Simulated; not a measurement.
# Inequivalent k-points of a Γ-centred 6×6×2 mesh for hexagonal Be₃N₂

## Problem

The hexagonal phase of beryllium nitride, β-Be₃N₂, has ten atoms in a cell that is much longer along c than across it. A mesh for sums over the Brillouin zone therefore needs few divisions along c. With a hybrid functional each k-point is expensive, so it pays to know before a run how many must really be computed.

The mesh is centred on Γ. Its points are k = (i/6, j/6, l/2) in units of the reciprocal vectors, with whole numbers i, j and l.

| quantity | symbol | value | unit | origin |
| --- | --- | --- | --- | --- |
| divisions along reciprocal vector 1 | n_1 | 6 | – | setting of the run |
| divisions along reciprocal vector 2 | n_2 | 6 | – | setting of the run |
| divisions along reciprocal vector 3 | n_3 | 2 | – | setting of the run |
| order of the point group | ∣P∣ | 24 | – | from the space group |
| order of the group acting on k (point group with k → −k added) | ∣G∣ | 24 | – | from the space group |
| mesh points with k ≡ −k | F(I) | 8 | – | 2 for each even division and 1 for each odd one, multiplied |

(a) Which k-points must have the same energies, and what count follows from a plain division?

(b) What is the exact count?

(c) How much work does symmetry save, and how much would remain if only time reversal were left?

(d) What does a comparison with the program's own count say about the crystal?

## Which k-points share their energies

A point operation R of the crystal turns a Bloch state at k into one at Rk with the same energy. In a non-magnetic crystal time reversal does the same for −k:

E_n(Rk) = E_n(k),  E_n(−k) = E_n(k)

The screw axes and glide planes of P6₃/mmc count like their point parts, because a fractional translation doesn't move k. The point group already contains inversion, so time reversal adds no operation and |G| = |P| = 24.

The mesh has

N = n₁ n₂ n₃ = 6 × 6 × 2 = 72

points. If every point had 24 different images, the count would be

N/|G| = 72/24 = 3.00

This is a lower bound, since no point can have more than 24 images but many have fewer.

## Counting the points that stay in place

Let F(R) be the number of mesh points for which Rk equals k up to a reciprocal-lattice vector. Count all pairs (R, k) in which R leaves k in place. A point with m distinct images is left in place by |G|/m operations, so each set of equivalent points contributes |G| pairs in all. This gives Burnside's lemma:

N_irr = (1/|G|) Σ_R F(R)

Every operation here either keeps or reverses the component of k along c. Both layers of the mesh, l = 0 and l = 1, survive the reversal, because −1/2 and 1/2 differ by a reciprocal-lattice vector. F is therefore twice the number of fixed points in one 6×6 layer.

With the two in-plane reciprocal vectors at 60° to each other, the conditions within a layer, modulo 6, are:

- Identity: all 36 points stay.
- Reflection in a line: i = j for one kind of line, i = −j for the other; 6 points either way.
- Turn by 180°: 2i = 0 and 2j = 0; 4 points.
- Turn by 120°: (i, j) goes to (−i−j, i), so i = j and 3i = 0; 3 points.
- Turn by 60°: (i, j) goes to (−j, i+j), so i = j = 0; 1 point.

Each case occurs with and without reversal along c, which is why the values of F come in pairs.

operations of G on this mesh, gathered by kind and by the number of mesh points that each leaves in place (from the rotation matrices in the basis of the cell: F counts the solutions of (Rᵀ − 1)k = integer vector on the mesh):

| kind of operation | number of operations | fixed points F of each | product |
| --- | --- | --- | --- |
| identity | 1 | 72 | 72 |
| mirror | 1 | 72 | 72 |
| mirror | 6 | 12 | 72 |
| twofold rotation | 6 | 12 | 72 |
| inversion | 1 | 8 | 8 |
| twofold rotation | 1 | 8 | 8 |
| sixfold rotoinversion | 2 | 6 | 12 |
| threefold rotation | 2 | 6 | 12 |
| sixfold rotation | 2 | 2 | 4 |
| threefold rotoinversion | 2 | 2 | 4 |

Adding the last column gives

Σ_R F(R) = 336

and hence

N_irr = 336/24 = 14

## Where the rough division goes wrong

The table also accounts for the gap between the two counts. Each row with the product 72 contributes 3 points to N_irr. The identity row alone is the rough estimate. The horizontal mirror adds 3, the six vertical mirrors 3, and the six horizontal twofold axes 3. All the remaining operations together add 2.

The horizontal mirror is the special feature of this mesh. A mirror usually fixes only a plane of points, but with two divisions along c this one fixes the whole mesh. No point then has more than 12 distinct images, however fine the mesh is made in the plane. The full factor of 24 can be approached only if the divisions along c are increased as well.

## The saving and what would spoil it

The saving against the full mesh is

N/N_irr = 72/14 = 5.14

which is the share

η = 5.14/24 = 0.21

of the ideal factor. On a given mesh the cost of a ground-state run is close to proportional to N_irr. With a hybrid functional this rule shouldn't be carried over to a finer mesh, because the exchange term at each k also sums over the full mesh.

If a general displacement of the atoms removed all point symmetry, time reversal would still pair k with −k:

N_TR = (N + F(I))/2 = (72 + 8)/2 = 40

The run would then cost nearly three times as much. All 72 points are needed only if nothing relates k to −k, which requires the loss of both inversion and time reversal.

| step | symbol | value | unit |
| --- | --- | --- | --- |
| points in the mesh | N | 72 | – |
| rough estimate | N/∣G∣ | 3.00 | – |
| sum of the products | Σ_R F(R) | 336 | – |
| irreducible k-points | N_irr | 14 | – |
| saving against the full mesh | N/N_irr | 5.14 | – |
| share of the ideal saving that is reached | η | 0.21 | – |
| count with time reversal alone | N_TR | 40 | – |

## What the agreement says about Be₃N₂

| quantity | model | reference value | unit | model less reference |
| --- | --- | --- | --- | --- |
| irreducible k-points, against the number that the program reduced the mesh to | 14 | 14 (a) | – | 0 |
| rough estimate, against the same number | 3.00 | 14 (a) | – | −11.0 (−79 %) |

(a) Full calculation: unnamed code, DFT, HSE06, plane waves, PAW; PAW set soft_1.

The reference is the number of points to which the program reduced the same mesh, for a structure whose starting geometry came from the Materials Project. It is a result of symmetry analysis, so the functional and the cutoff have no bearing on it. The exact count agrees, while the rough division falls short by 11 points.

The agreement shows that the program found enough symmetry in the structure to join the points as the hexagonal group does. A strain that made the in-plane directions unequal would remove the threefold axis and raise the count. A uniform stretch along c would not.

The test has a blind spot, however. The trigonal group 3̄m becomes the full hexagonal group when the horizontal mirror is added, and on this mesh that mirror moves no point. A trigonal distortion of this kind would therefore also give 14. Nor would the loss of inversion alone show, if the crystal kept one of the hexagonal groups of order 12 that time reversal completes to G, as under a polar shift of the atoms along c. The count thus supports a threefold axis with its accompanying mirrors or twofold axes in β-Be₃N₂, but it can't by itself establish P6₃/mmc, and it says nothing about the bonding or the energies of the bands.

The run (SCF and bands, HSE06, Be3N2, 10 atoms, k-mesh 6×6×2, cutoff 420 eV) took 25 s on 1 × NVIDIA H100 80GB HBM3 (shared by up to 6 runs) with 3 threads of AMD EPYC 7R13 (Zen 3), shared host.
